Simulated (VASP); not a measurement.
# Tetragonal BaTiO₃: the band-gap opening lost when a global hybrid's long-range exchange is screened as in HSE06

## What is wanted

Band offsets and leakage barriers in BaTiO₃ devices are often taken from hybrid-functional calculations. A global hybrid and a screened one give different gaps at the same share of exact exchange. A group that compares such numbers needs to know how much of the difference comes from the screening alone. The question here is what part of the gap opening of a global hybrid with 25 % exact exchange disappears when the long-range part is removed as in HSE06. The crystal is the tetragonal ferroelectric phase, whose PBE gap is indirect.

## The model

In generalised Kohn-Sham theory the gap grows with the share $\alpha$ of exact exchange. The first approximation is to take this growth as linear:

$$E_g(\alpha)\approx E_g(0)+\alpha\,\frac{dE_g}{d\alpha}.$$

HSE splits the interaction,

$$\frac1r=\frac{\operatorname{erfc}(\omega r)}{r}+\frac{\operatorname{erf}(\omega r)}{r},$$

and keeps exact exchange for the first part only. The second part is treated semilocally. That replacement shifts filled and empty edges nearly alike, and its effect on the gap is neglected; this is the second approximation.

The third is to take $\omega r\ll1$, where $\operatorname{erf}(\omega r)/r$ becomes the constant $c=2\omega/\sqrt\pi$. The exchange operator is then $-c\,(e^2/4\pi\varepsilon_0)\,\rho(\mathbf r,\mathbf r')$. Since $\rho$ projects on the filled states, every filled level drops by $c\,e^2/4\pi\varepsilon_0$ and the empty levels stay put. The shift is the same at every $\mathbf k$, so it does not matter that the gap is indirect. Removing this exchange costs

$$L^{\max}=\alpha\,\frac{e^2}{4\pi\varepsilon_0}\,\frac{2\omega}{\sqrt\pi}.$$

Within the first two approximations and for fixed orbitals this is an upper limit. The true long-range interaction lowers filled levels by less than the constant does, and it lowers empty levels somewhat too.

For a normalised exchange hole proportional to $\exp(-r^2/2\sigma^2)$, the mean of $\operatorname{erf}(\omega r)/r$ is smaller than $c$ by the factor

$$q=\frac{1}{\sqrt{1+2\omega^2\sigma^2}}.$$

## The working

| quantity | symbol | value | unit | origin |
| --- | --- | --- | --- | --- |
| k-point mesh of the calculation | $\mathbf{k}$ | 4×4×4 | – | setting of the run |
| k-point mesh of the PBE run | $\mathbf{k}_0$ | 4×4×4 | – | setting of the run |
| band edges (indirect gap): valence top, conduction bottom (fractional k) | $\mathbf{k}_v, \mathbf{k}_c$ | (0.5, 0.5, 0.5), (0, 0, 0) | – | computed [1] |
| PBE gap | $E_g(0)$ | 1.790 | eV | computed [1] |
| share of exact exchange in the global hybrid (set to 1/ε∞) | $\alpha_g$ | 0.162 | – | setting of the run |
| gap of that global hybrid | $E_g(\alpha_g)$ | 3.170 | eV | computed [2] |
| share of short-range exact exchange in HSE | $\alpha$ | 0.25 | – | setting of the run |
| range parameter of HSE06 | $\omega_6$ | 0.2 | 1/Å | setting of the run |
| computed HSE06 gap, used from here on to size the hole | $E_g^{HSE06}$ | 3.244 | eV | computed [3] |

[1] Computed: VASP 6.6.1, plane waves and PAW, Kohn-Sham DFT, PBE.

[2] Computed: VASP 6.6.1, plane waves and PAW, Kohn-Sham DFT, PBE-EpsX.

[3] Computed: VASP 6.6.1, plane waves and PAW, Kohn-Sham DFT, HSE06.

Constants: $e^2/4\pi\varepsilon_0$ = 14.4 eV Å; $a_B$ = 0.52918 Å.

The Bohr radius serves only to translate $\omega$, which is often quoted per Bohr radius; 0.2 Å⁻¹ is about 0.11 in that unit.

The slope follows from the PBE gap and the global hybrid at $\alpha_g=0.162$:

$$\frac{dE_g}{d\alpha}=\frac{3.170-1.790}{0.162}\ \text{eV}=8.519\ \text{eV}.$$

At HSE's share the global hybrid would give

$$E_g^{\text{glob}}=1.790\ \text{eV}+0.25\times8.519\ \text{eV}=3.920\ \text{eV},$$

an opening of 2.130 eV above PBE. The largest loss is

$$L_6^{\max}=0.25\times14.4\ \text{eV Å}\times\frac{2\times0.2\ \text{Å}^{-1}}{\sqrt\pi}=0.8124\ \text{eV},$$

which leaves a gap of

$$E_g^{06}=3.920\ \text{eV}-0.8124\ \text{eV}=3.108\ \text{eV}.$$

The computed HSE06 gap now gives an effective range of the exchange, read as the width of a Gaussian hole. The loss that occurs is $3.920-3.244=0.676$ eV, so

$$q=\frac{0.676}{0.8124}=0.832.$$

Solving the expression for $q$ for the width gives

$$\sigma=\frac1{\omega_6}\sqrt{\frac{1/q^2-1}{2}}=\frac{1}{0.2\ \text{Å}^{-1}}\sqrt{\frac{1/0.832^2-1}{2}}=2.4\ \text{Å}.$$

This width is fitted to the HSE06 gap and cannot be used to predict it.

| quantity | this estimate | held against | unit | estimate less reference |
| --- | --- | --- | --- | --- |
| HSE06 gap with the largest loss, against the HSE06 calculation | 3.108 | 3.244 (a) | eV | −0.14 (−4.2 %) |

(a) Full calculation, as in [3].

## The answer and its doubt

About a third of the opening is lost, roughly 0.7 eV out of 2.1 eV. The constant alone, with no knowledge of the hole, says nearly two fifths.

The reference is a full HSE06 calculation, and the estimate falls below it, as a largest loss should. The percentage in the gap flatters the model, because most of the gap comes from the computed inputs. Measured on the loss itself, the constant is too large by about a fifth.

The finite hole of the filled edge probably explains only part of this excess. For small $\omega\sigma$ the factor $q$ is close to $1-\omega^2\sigma^2$. A hole confined to one oxygen ion, with $\sigma$ roughly 1 Å, would therefore reduce the loss by about 4 %, or 0.03 eV, out of the 0.14 eV to be explained. The lowering of the empty edge by long-range exchange also reduces the loss, and it may be at least as large.

The global-hybrid gap may contribute as well. Unscreened exchange converges slowly with the $\mathbf k$ mesh, so on a 4×4×4 mesh the treatment of the Coulomb singularity enters this gap. The extrapolation from $\alpha_g$ to 0.25 multiplies any such error by about 1.5, and a curvature of the gap in $\alpha$ would add to it. The share of a third is not sensitive to small errors of this kind, but $\sigma$ is: a global-hybrid gap higher by only about 0.07 eV would bring it down to roughly 1 Å.

## What would do better

The most useful calculation is a global hybrid run directly at $\alpha=0.25$ on denser meshes until the gap settles. It removes the extrapolation and the mesh error together. HSE runs at the same $\alpha$ with several values of $\omega$ would then show where the loss stops growing linearly, and that bend measures the effective range without relying on a single difference.

## What this says of BaTiO₃

Long-range exchange acts here mainly as a uniform lowering of the filled, mostly oxygen 2p states against the empty titanium 3d states. That is the behaviour of an oxide whose exchange hole is short compared with $1/\omega_6=5$ Å. Titanium–oxygen covalency widens the hole and lets the empty edge take part, but the 2.4 Å found above is an effective range of both edges, too uncertain to serve as a measure of that covalency.

The same numbers explain why two different hybrids give similar gaps for this crystal. Reducing the global share from 0.25 to 0.162 costs about 0.75 eV (3.920 eV less 3.170 eV), while screening away the long range at 0.25 costs 0.676 eV. The closeness of 3.170 and 3.244 eV thus reflects two different reductions of nearly equal size, and it should not be counted as independent confirmation of the gap.

Wall times in the study that this comes from, which may hold more runs than are used here (VASP, BaTiO3, 5 atoms, cutoff 520 eV), all on 8 MPI ranks of Intel Xeon 6975P-C (Granite Rapids), shared host:

| run | level | k-mesh | wall time |
| --- | --- | --- | --- |
| SCF and bands | PBE | 4×4×4 | 16 s |
| SCF and bands | HSE06 | 4×4×4 | 5.1 min |
| dielectric response | PBE | 10×10×10 | 5.6 min |
| SCF and bands | – | 4×4×4 | 4.6 min |

[Starting structures of one or more of these runs were taken from the Crystallography Open Database.]
